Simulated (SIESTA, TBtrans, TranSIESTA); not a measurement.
# Green-function transport: point contact of two Rh(111) tips, apexes (Rh and Rh) 2.71 Å apart as built, 3 x 3 cell (relaxed at zero bias, lead layers held)

The experiment to be met: low-temperature conductance histograms of Rh, Pd, Ir and Pt show a single peak, centred between 1.5 and 2.5 G0, taken as a one-atom contact (Quantum properties of atomic-sized conductors (review, 2002), arXiv cond-mat/0208239). Aim: how much does the transmission of point contact of two Rh(111) tips, apexes (Rh and Rh) 2.71 Å apart as built, 3 x 3 cell (relaxed at zero bias, lead layers held) hang on the level of theory, and what does each level cost? The current runs along the third cell vector; the first and last atoms are layers of the leads.

Calculated with SIESTA 5.4.2, TBtrans 5.4.2 and TranSIESTA 5.4.2; PBE, numerical atomic orbitals (SZP), PseudoDojo norm-conserving files converted to PSML; other levels are named step by step, in the first sound run; inputs show where later runs differ.

Most raw output is cut from this account.

### 1. The structure

The cell holds 71 atoms: 71 Rh. Its edges and angles: a = 8.125 Å, b = 8.125 Å, c = 24.601 Å, α = 90.0°, β = 90.0°, γ = 60.0°. Regions: left electrode layer, 27 atoms (27 Rh); scattering region, 17 atoms (17 Rh); right electrode layer, 27 atoms (27 Rh). The structure's axis is c.

### 2. Relaxing the channel

Contact distances set the coupling to the leads, so they are relaxed before any transport step; the lead layers are held so that they stay copies of the electrode cell.

Input file RELAX.fdf:

```
SystemLabel RELAX
NumberOfAtoms 71
NumberOfSpecies 1
%block ChemicalSpeciesLabel
  1 45 Rh
%endblock ChemicalSpeciesLabel
LatticeConstant 1.0 Ang
%block LatticeVectors
  8.124657 0.000000 0.000000
  4.062328 7.036159 0.000000
  0.000000 0.000000 24.601390
%endblock LatticeVectors
AtomicCoordinatesFormat Ang
%block AtomicCoordinatesAndAtomicSpecies
  0.000000 0.000000 1.105626 1
  1.354109 2.345386 1.105626 1
  2.708219 4.690773 1.105626 1
  2.708219 0.000000 1.105626 1
  4.062328 2.345386 1.105626 1
  5.416438 4.690773 1.105626 1
  5.416438 0.000000 1.105626 1
  6.770547 2.345386 1.105626 1
  8.124657 4.690773 1.105626 1
  1.354109 0.781795 3.316877 1
  2.708219 3.127182 3.316877 1
  4.062328 5.472568 3.316877 1
  4.062328 0.781795 3.316877 1
  5.416438 3.127182 3.316877 1
  6.770547 5.472568 3.316877 1
  6.770547 0.781795 3.316877 1
  8.124657 3.127182 3.316877 1
  9.478766 5.472568 3.316877 1
  2.708219 1.563591 5.528129 1
  4.062328 3.908977 5.528129 1
  5.416438 6.254364 5.528129 1
  5.416438 1.563591 5.528129 1
  6.770547 3.908977 5.528129 1
  8.124657 6.254364 5.528129 1
  8.124657 1.563591 5.528129 1
  9.478766 3.908977 5.528129 1
  10.832876 6.254364 5.528129 1
  5.416438 4.690773 7.739380 1
  4.062328 2.345386 7.739380 1
  6.770547 2.345386 7.739380 1
  5.416438 3.127182 9.840069 1
  5.416438 3.127182 12.550069 1
  5.416438 4.690773 14.650758 1
  4.062328 2.345386 14.650758 1
  6.770547 2.345386 14.650758 1
  2.708219 1.563591 16.862010 1
  4.062328 3.908977 16.862010 1
  5.416438 6.254364 16.862010 1
  5.416438 1.563591 16.862010 1
  6.770547 3.908977 16.862010 1
  8.124657 6.254364 16.862010 1
  8.124657 1.563591 16.862010 1
  9.478766 3.908977 16.862010 1
  10.832876 6.254364 16.862010 1
  0.000000 0.000000 19.073261 1
  1.354109 2.345386 19.073261 1
  2.708219 4.690773 19.073261 1
  2.708219 0.000000 19.073261 1
  4.062328 2.345386 19.073261 1
  5.416438 4.690773 19.073261 1
  5.416438 0.000000 19.073261 1
  6.770547 2.345386 19.073261 1
  8.124657 4.690773 19.073261 1
  1.354109 0.781795 21.284513 1
  2.708219 3.127182 21.284513 1
  4.062328 5.472568 21.284513 1
  4.062328 0.781795 21.284513 1
  5.416438 3.127182 21.284513 1
  6.770547 5.472568 21.284513 1
  6.770547 0.781795 21.284513 1
  8.124657 3.127182 21.284513 1
  9.478766 5.472568 21.284513 1
  2.708219 1.563591 23.495764 1
  4.062328 3.908977 23.495764 1
  5.416438 6.254364 23.495764 1
  5.416438 1.563591 23.495764 1
  6.770547 3.908977 23.495764 1
  8.124657 6.254364 23.495764 1
  8.124657 1.563591 23.495764 1
  9.478766 3.908977 23.495764 1
  10.832876 6.254364 23.495764 1
%endblock AtomicCoordinatesAndAtomicSpecies
XC.Functional GGA
XC.Authors PBE
PAO.BasisSize SZP
PAO.EnergyShift 0.01 Ry
PAO.SplitNorm 0.15
Mesh.Cutoff 300 Ry
ElectronicTemperature 800 K
Spin non-polarized
MaxSCFIterations 100
SCF.MustConverge false
SCF.DM.Tolerance 0.0002
SCF.H.Tolerance 0.002 eV
SCF.Mixer.Method Pulay
SCF.Mixer.Weight 0.05
SCF.Mixer.History 10
WriteMullikenPop 1
%block kgrid.MonkhorstPack
  4 0 0 0.0
  0 4 0 0.0
  0 0 2 0.0
%endblock kgrid.MonkhorstPack
MD.TypeOfRun Broyden
MD.Steps 30
MD.MaxForceTol 0.05 eV/Ang
MD.MaxDispl 0.15 Ang
Geometry.Must.Converge false
WriteForces true
WriteMDXmol true
%block Geometry.Constraints
  atom [1 -- 27]
  atom [36 -- 71]
%endblock Geometry.Constraints
```

Command:

```sh
OMP_NUM_THREADS=1 mpirun -n 8 siesta RELAX.fdf > relax.out
```

It took 1.7 h on 8 MPI ranks of Arm Neoverse N1, shared host; peak memory 2.2 GiB.

The steps of the relaxation:

```tsv
step	energy less that of the first step (eV)
1	0.0000
2	-0.1883
3	-0.3837
4	-0.1999
5	-0.3046
6	-0.3250
7	-0.3908
8	-0.4161
9	-0.4168
```

The atoms that moved most (Å):

```tsv
atom	dx	dy	dz	length
Rh33	-0.001	-0.066	0.070	0.096
Rh35	-0.057	0.032	0.070	0.096
Rh34	0.056	0.032	0.069	0.095
Rh28	-0.003	-0.070	-0.064	0.094
Rh30	-0.062	0.032	-0.064	0.094
Rh29	0.056	0.032	-0.065	0.091
Rh32	0.000	0.000	0.055	0.055
Rh31	0.000	0.000	-0.052	0.052
```

Numbers from this step:

| Quantity | Value |
| --- | --- |
| free energy | -226496.1762 eV |
| Fermi energy | -3.603 eV |
| orbitals | 923 |
| largest force component on a free atom | 0.03636 eV/Å |
| geometry steps | 10 |

The path lists 9 of the run's 10 geometries; the energy of the last one is missing from the table. From the first geometry to the last the energy changes by -0.417 eV.

### 3. One principal layer of the lead

This step: PBE, numerical atomic orbitals (SZP), PseudoDojo norm-conserving files converted to PSML; periodic bulk run (SIESTA 5.4.2).

System of this step: principal layer of the lead. The cell holds 27 atoms: 27 Rh. Its edges and angles: a = 8.125 Å, b = 8.125 Å, c = 6.634 Å, α = 90.0°, β = 90.0°, γ = 60.0°. The structure's axis is c.

First the electrode alone: a periodic run of one principal layer, saved for the self-energies. Its Fermi level is the reference for all that follows.

Input file ELEC.fdf:

```
SystemLabel ELEC
NumberOfAtoms 27
NumberOfSpecies 1
%block ChemicalSpeciesLabel
  1 45 Rh
%endblock ChemicalSpeciesLabel
LatticeConstant 1.0 Ang
%block LatticeVectors
  8.124657 0.000000 0.000000
  4.062328 7.036159 0.000000
  0.000000 0.000000 6.633755
%endblock LatticeVectors
AtomicCoordinatesFormat Ang
%block AtomicCoordinatesAndAtomicSpecies
  0.000000 0.000000 1.105626 1
  1.354109 2.345386 1.105626 1
  2.708219 4.690773 1.105626 1
  2.708219 0.000000 1.105626 1
  4.062328 2.345386 1.105626 1
  5.416438 4.690773 1.105626 1
  5.416438 0.000000 1.105626 1
  6.770547 2.345386 1.105626 1
  8.124657 4.690773 1.105626 1
  1.354109 0.781795 3.316877 1
  2.708219 3.127182 3.316877 1
  4.062328 5.472568 3.316877 1
  4.062328 0.781795 3.316877 1
  5.416438 3.127182 3.316877 1
  6.770547 5.472568 3.316877 1
  6.770547 0.781795 3.316877 1
  8.124657 3.127182 3.316877 1
  9.478766 5.472568 3.316877 1
  2.708219 1.563591 5.528129 1
  4.062328 3.908977 5.528129 1
  5.416438 6.254364 5.528129 1
  5.416438 1.563591 5.528129 1
  6.770547 3.908977 5.528129 1
  8.124657 6.254364 5.528129 1
  8.124657 1.563591 5.528129 1
  9.478766 3.908977 5.528129 1
  10.832876 6.254364 5.528129 1
%endblock AtomicCoordinatesAndAtomicSpecies
XC.Functional GGA
XC.Authors PBE
PAO.BasisSize SZP
PAO.EnergyShift 0.01 Ry
PAO.SplitNorm 0.15
Mesh.Cutoff 300 Ry
ElectronicTemperature 300 K
Spin non-polarized
MaxSCFIterations 200
SCF.MustConverge true
SCF.DM.Tolerance 0.0001
SCF.H.Tolerance 0.001 eV
SCF.Mixer.Method Pulay
SCF.Mixer.Weight 0.05
SCF.Mixer.History 10
WriteMullikenPop 1
%block kgrid.MonkhorstPack
  4 0 0 0.0
  0 4 0 0.0
  0 0 14 0.0
%endblock kgrid.MonkhorstPack
Diag.ParallelOverK true
TS.HS.Save true
TS.DE.Save true
```

Command:

```sh
OMP_NUM_THREADS=1 mpirun -n 8 siesta ELEC.fdf > periodic.lead.out
```

Elapsed: 99 s, on 8 MPI ranks; peak memory 1.8 GiB.

This step gave:

```yaml
free_energy: -86142.7372 eV
fermi_energy: -3.174 eV
orbitals: 351
largest_coupling_past_the_next_principal_layer: 0 eV
```

SIESTA lists orbital radii in bohr. The longest on the lead's atoms, 7.30 bohr, is 3.86 Å, so two such orbitals overlap up to 7.72 Å; the nearest atoms of layers two apart are 8.98 Å apart. The projectors of the pseudopotentials let the Hamiltonian reach a little farther than the overlap.

A principal layer may touch only the next one. The stored Hamiltonian has no element past the next layer.

### 4. Self-consistent junction, 0 V, case PBE, SZP, periodic

This step: PBE, numerical atomic orbitals (SZP), PseudoDojo norm-conserving files converted to PSML; periodic run of the junction (SIESTA 5.4.2).

System of this step: point contact of two Rh(111) tips, apexes (Rh and Rh) 2.71 Å apart as built, 3 x 3 cell as built, then relaxed. The cell holds 71 atoms: 71 Rh. Cell: a = 8.125 Å, b = 8.125 Å, c = 24.601 Å, α = 90.0°, β = 90.0°, γ = 60.0°. Regions: left electrode layer, 27 atoms (27 Rh); scattering region, 17 atoms (17 Rh); right electrode layer, 27 atoms (27 Rh). The structure's axis is c.

The junction runs as a periodic cell, and its Hamiltonian is saved for the transmission.

Input file DEV.fdf:

```
SystemLabel DEV
NumberOfAtoms 71
NumberOfSpecies 1
%block ChemicalSpeciesLabel
  1 45 Rh
%endblock ChemicalSpeciesLabel
LatticeConstant 1.0 Ang
%block LatticeVectors
  8.124657 0.000000 0.000000
  4.062328 7.036159 0.000000
  0.000000 0.000000 24.601390
%endblock LatticeVectors
AtomicCoordinatesFormat Ang
%block AtomicCoordinatesAndAtomicSpecies
  0.000000 0.000000 1.105626 1
  1.354109 2.345386 1.105626 1
  2.708219 4.690773 1.105626 1
  2.708219 0.000000 1.105626 1
  4.062328 2.345386 1.105626 1
  5.416438 4.690773 1.105626 1
  5.416438 0.000000 1.105626 1
  6.770547 2.345386 1.105626 1
  8.124657 4.690773 1.105626 1
  1.354109 0.781795 3.316877 1
  2.708219 3.127182 3.316877 1
  4.062328 5.472568 3.316877 1
  4.062328 0.781795 3.316877 1
  5.416438 3.127182 3.316877 1
  6.770547 5.472568 3.316877 1
  6.770547 0.781795 3.316877 1
  8.124657 3.127182 3.316877 1
  9.478766 5.472568 3.316877 1
  2.708219 1.563591 5.528129 1
  4.062328 3.908977 5.528129 1
  5.416438 6.254364 5.528129 1
  5.416438 1.563591 5.528129 1
  6.770547 3.908977 5.528129 1
  8.124657 6.254364 5.528129 1
  8.124657 1.563591 5.528129 1
  9.478766 3.908977 5.528129 1
  10.832876 6.254364 5.528129 1
  5.413111 4.621130 7.675676 1
  4.117959 2.377505 7.674511 1
  6.708571 2.377327 7.675676 1
  5.416262 3.127081 9.788318 1
  5.416031 3.126947 12.604650 1
  5.415208 4.625117 14.720507 1
  4.118498 2.377816 14.719680 1
  6.713074 2.377149 14.720506 1
  2.708219 1.563591 16.862010 1
  4.062328 3.908977 16.862010 1
  5.416438 6.254364 16.862010 1
  5.416438 1.563591 16.862010 1
  6.770547 3.908977 16.862010 1
  8.124657 6.254364 16.862010 1
  8.124657 1.563591 16.862010 1
  9.478766 3.908977 16.862010 1
  10.832876 6.254364 16.862010 1
  0.000000 0.000000 19.073261 1
  1.354109 2.345386 19.073261 1
  2.708219 4.690773 19.073261 1
  2.708219 0.000000 19.073261 1
  4.062328 2.345386 19.073261 1
  5.416438 4.690773 19.073261 1
  5.416438 0.000000 19.073261 1
  6.770547 2.345386 19.073261 1
  8.124657 4.690773 19.073261 1
  1.354109 0.781795 21.284513 1
  2.708219 3.127182 21.284513 1
  4.062328 5.472568 21.284513 1
  4.062328 0.781795 21.284513 1
  5.416438 3.127182 21.284513 1
  6.770547 5.472568 21.284513 1
  6.770547 0.781795 21.284513 1
  8.124657 3.127182 21.284513 1
  9.478766 5.472568 21.284513 1
  2.708219 1.563591 23.495764 1
  4.062328 3.908977 23.495764 1
  5.416438 6.254364 23.495764 1
  5.416438 1.563591 23.495764 1
  6.770547 3.908977 23.495764 1
  8.124657 6.254364 23.495764 1
  8.124657 1.563591 23.495764 1
  9.478766 3.908977 23.495764 1
  10.832876 6.254364 23.495764 1
%endblock AtomicCoordinatesAndAtomicSpecies
XC.Functional GGA
XC.Authors PBE
PAO.BasisSize SZP
PAO.EnergyShift 0.01 Ry
PAO.SplitNorm 0.15
Mesh.Cutoff 300 Ry
ElectronicTemperature 300 K
Spin non-polarized
MaxSCFIterations 200
SCF.MustConverge true
SCF.DM.Tolerance 0.0001
SCF.H.Tolerance 0.001 eV
SCF.Mixer.Method Pulay
SCF.Mixer.Weight 0.05
SCF.Mixer.History 10
WriteMullikenPop 1
%block kgrid.MonkhorstPack
  4 0 0 0.0
  0 4 0 0.0
  0 0 2 0.0
%endblock kgrid.MonkhorstPack
%block TS.Elecs
  Left
  Right
%endblock TS.Elecs
%block TS.Elec.Left
  HS ELEC.TSHS
  chemical-potential Left
  semi-inf-direction -A3
  electrode-position 1
  bulk false
  Eta 0.0001 eV
  Out-of-core true
  tbt.Out-of-core false
%endblock TS.Elec.Left
%block TS.Elec.Right
  HS ELEC.TSHS
  chemical-potential Right
  semi-inf-direction +A3
  electrode-position end -1
  bulk false
  Eta 0.0001 eV
  Out-of-core true
  tbt.Out-of-core false
%endblock TS.Elec.Right
%block TS.ChemPots
  Left
  Right
%endblock TS.ChemPots
%block TS.ChemPot.Left
  mu V/2
  contour.eq
    begin
      C-Left
      T-Left
    end
%endblock TS.ChemPot.Left
%block TS.Contour.C-Left
  part circle
  from -100.0 eV + V/2 to -10 kT + V/2
  points 40
  method g-legendre
%endblock TS.Contour.C-Left
%block TS.Contour.T-Left
  part tail
  from prev to inf
  points 10
  method g-fermi
%endblock TS.Contour.T-Left
%block TS.ChemPot.Right
  mu -V/2
  contour.eq
    begin
      C-Right
      T-Right
    end
%endblock TS.ChemPot.Right
%block TS.Contour.C-Right
  part circle
  from -100.0 eV - V/2 to -10 kT - V/2
  points 40
  method g-legendre
%endblock TS.Contour.C-Right
%block TS.Contour.T-Right
  part tail
  from prev to inf
  points 10
  method g-fermi
%endblock TS.Contour.T-Right
TS.Elecs.Neglect.Principal true
TS.Contours.Eq.Pole 2.5 eV
%block TS.Contours.nEq
  neq
%endblock TS.Contours.nEq
%block TS.Contour.nEq.neq
  part line
  from -|V|/2 - 5 kT to |V|/2 + 5 kT
  delta 0.02 eV
  method mid-rule
%endblock TS.Contour.nEq.neq
SaveElectrostaticPotential true
DM.UseSaveDM true
SolutionMethod diagon
TS.HS.Save true
```

Command:

```sh
OMP_NUM_THREADS=1 mpirun -n 8 siesta DEV.fdf > periodic.scf0.out
```

It took 16 min on 8 MPI ranks; peak memory 2.2 GiB.

This step gave:

```
free energy  : -226495.4212 eV
Fermi energy : -3.603 eV
orbitals     : 923
```

This run is periodic; the leads' self-energies come in only at the next step. The largest force on an atom between the electrode layers is 0.63 eV/Å; atoms there that the relaxation held count too.

### 5. Transmission at zero bias, case PBE, SZP, periodic

This step: PBE, numerical atomic orbitals (SZP), PseudoDojo norm-conserving files converted to PSML; Hamiltonian of the periodic cell between leads' self-energies (TBtrans 5.4.2).

With the Hamiltonian fixed, the transmission follows on an energy grid along the real axis; no further self-consistency is needed.

Input file TBT.fdf:

```
TS.Voltage 0 eV
TBT.HS DEV.TSHS
%block TBT.k
  4 0 0 0.0
  0 4 0 0.0
  0 0 1 0.0
%endblock TBT.k
%block TBT.Contour.line
  from -1.02 eV to 1.02 eV
  delta 0.04 eV
  method mid-rule
%endblock TBT.Contour.line
TBT.T.Bulk true
TBT.DOS.Gf true
TBT.T.Eig 5
TBT.Elecs.Eta 0.0001 eV
%include DEV.fdf
```

Command:

```sh
OMP_NUM_THREADS=1 mpirun -n 8 tbtrans TBT.fdf > periodic.tbt0.out
```

Elapsed: 8.2 min, on 8 MPI ranks; peak memory 0.85 GiB.

Numbers from this step:

- transmission at the Fermi level: 1.798
- open channels of the lead: 14.62
- conductance: 1.893 G₀

One spin. The transmission by energy, zero at the Fermi level:

energy (eV), transmission and a bar from the least value:
```
   -1.000       1.08 ##
   -0.920       0.94 
   -0.800       0.99 #
   -0.720       1.16 ###
   -0.600       1.58 ##########
   -0.520       2.46 #######################
   -0.440       2.94 ##############################
   -0.320       2.77 ###########################
   -0.240       2.49 #######################
   -0.160       1.99 ################
   -0.040       1.80 #############
    0.000       1.80 #############
    0.040       1.96 ###############
    0.160       2.33 #####################
    0.240       2.68 ##########################
    0.320       2.43 ######################
    0.440       2.00 ################
    0.520       2.46 #######################
    0.600       1.40 #######
    0.720       1.10 ##
    0.800       1.04 ##
    0.920       1.00 #
    1.000       0.99 #
```

At the mean Fermi level; k in fractions of b1, b2. Transmission by k:

```tsv
k1	k2	weight	t
-0.25	-9.33e-18	0.125	2.087
0	0	0.0625	1.671
0.5	1.87e-17	0.0625	2.031
-0.25	0.25	0.125	1.41
0	0.25	0.125	2.087
0.25	0.25	0.125	2.084
0.5	0.25	0.125	1.417
-0.25	0.5	0.125	1.417
0	0.5	0.0625	2.031
0.5	0.5	0.0625	2.032
```

One spin. Open channels of the lead against energy, zero at the Fermi level:

energy (eV), open channels of the lead and a bar from the least value:
```
   -1.000       17.7 ############################
   -0.920       16.5 #########################
   -0.800       15.7 #######################
   -0.720       14.2 ####################
   -0.600       15.7 #######################
   -0.520       15.7 #######################
   -0.440       17.6 ############################
   -0.320       16.9 ##########################
   -0.240       15.7 #######################
   -0.160       16.1 ########################
   -0.040       15.4 #######################
    0.000       14.6 #####################
    0.040       15.4 #######################
    0.160       18.4 #############################
    0.240       18.7 ##############################
    0.320       17.2 ###########################
    0.440       16.1 ########################
    0.520       15.8 ########################
    0.600       10.9 #############
    0.720        8.3 #######
    0.800        6.4 ###
    0.920        5.1 
    1.000        5.1
```

Table of eigenchannel transmission by energy, zero at the Fermi level:

```tsv
energy (eV)	channel 1	channel 2	channel 3	channel 4	channel 5
-1.000	0.685	0.266	0.104	0.0199	0.00523
-0.920	0.624	0.210	0.0667	0.0253	0.00786
-0.840	0.578	0.229	0.0847	0.0321	0.00921
-0.760	0.738	0.196	0.140	0.0424	0.0109
-0.680	0.795	0.251	0.151	0.0657	0.00645
-0.600	0.756	0.395	0.267	0.138	0.0180
-0.520	0.830	0.708	0.532	0.348	0.0341
-0.440	0.976	0.852	0.678	0.393	0.0361
-0.360	0.943	0.777	0.658	0.310	0.0370
-0.280	0.949	0.853	0.661	0.226	0.0376
-0.200	0.931	0.594	0.481	0.130	0.0307
-0.120	0.928	0.493	0.400	0.0553	0.0175
-0.040	0.871	0.489	0.396	0.0323	0.00786
0.000	0.904	0.531	0.329	0.0245	0.00578
0.040	0.912	0.632	0.385	0.0205	0.00546
0.120	0.946	0.851	0.540	0.0133	0.00425
0.200	0.955	0.901	0.554	0.0127	0.00396
0.280	0.988	0.805	0.606	0.00906	0.00288
0.360	0.996	0.875	0.469	0.00820	0.00287
0.440	0.952	0.654	0.387	0.00617	0.00270
0.520	0.949	0.849	0.657	0.00347	0.00196
0.600	0.910	0.312	0.172	0.00138	4.7e-4
0.680	0.930	0.167	0.0614	9.4e-4	2.0e-4
0.760	0.952	0.0970	0.0208	6.7e-4	3.3e-5
0.840	0.936	0.0692	0.0144	5.7e-4	1.5e-5
0.920	0.932	0.0491	0.0166	9.8e-5	1.8e-6
1.000	0.930	0.0449	0.0166	5.3e-5	1.0e-6
```

The conductance is 1.89 G0. The largest eigenchannels at the Fermi level pass 0.90, 0.53, 0.33 and 0.024 (means over the transverse mesh). By hand: With G0 = 2e²/h = 77.48 µS, G = 1.89 × 77.48 µS = 147 µS, a resistance of 6.82 kΩ a cell.

### 6. Self-consistent junction, 0 V, case basis SZ

This step: PBE, numerical atomic orbitals (SZ), PseudoDojo norm-conserving files converted to PSML; periodic run of the junction (SIESTA 5.4.2).

Changed here: basis SZ. A smaller basis is cheaper as a rule and a larger one more complete; the conductance shows what that is worth. The electrode was run again at this level first.

Changes to DEV.fdf since step 4:

```diff
@@ -88,3 +88,3 @@
 XC.Authors PBE
-PAO.BasisSize SZP
+PAO.BasisSize SZ
 PAO.EnergyShift 0.01 Ry
```

Command:

```sh
OMP_NUM_THREADS=1 mpirun -n 8 siesta DEV.fdf > sz.scf0.out
```

Wall time 9.1 min (8 MPI ranks); peak memory 1.8 GiB.

### 7. Transmission at zero bias, case basis SZ

This step: PBE, numerical atomic orbitals (SZ), PseudoDojo norm-conserving files converted to PSML; Hamiltonian of the periodic cell between leads' self-energies (TBtrans 5.4.2).

TBT.fdf is that of step 5.

Command:

```sh
OMP_NUM_THREADS=1 mpirun -n 8 tbtrans TBT.fdf > sz.tbt0.out
```

Run time: 3.9 min. Hardware: 8 MPI ranks; peak memory 0.58 GiB.

One spin. Table of transmission by energy, zero at the Fermi level:

```tsv
energy (eV)	transmission
-1.000	1.56
-0.920	1.43
-0.800	1.64
-0.720	1.57
-0.600	1.68
-0.520	2.47
-0.440	2.95
-0.320	2.81
-0.240	2.29
-0.160	1.77
-0.040	1.59
0.000	1.71
0.040	1.92
0.160	2.20
0.200	2.74
0.240	2.70
0.320	2.46
0.440	2.44
0.520	1.49
0.600	1.16
0.720	1.08
0.800	1.04
0.920	0.999
1.000	0.982
```

The conductance is 1.73 G0, 8.4 % under that of the case PBE, SZP, periodic. The largest eigenchannels at the Fermi level pass 0.98, 0.54, 0.15 and 0.021 (means over the transverse mesh).

(Part 1 of 2 ends here.)

[Logs are printed without paths, hosts, clocks, repeated set-up lines and the standing remarks that a program may print on its own settings, such as how far it seeks lower states.]

[Hosts, paths, dates, database ids (printed as entryN), source tags and the programs' standing remarks are cut or masked in the printed files.]
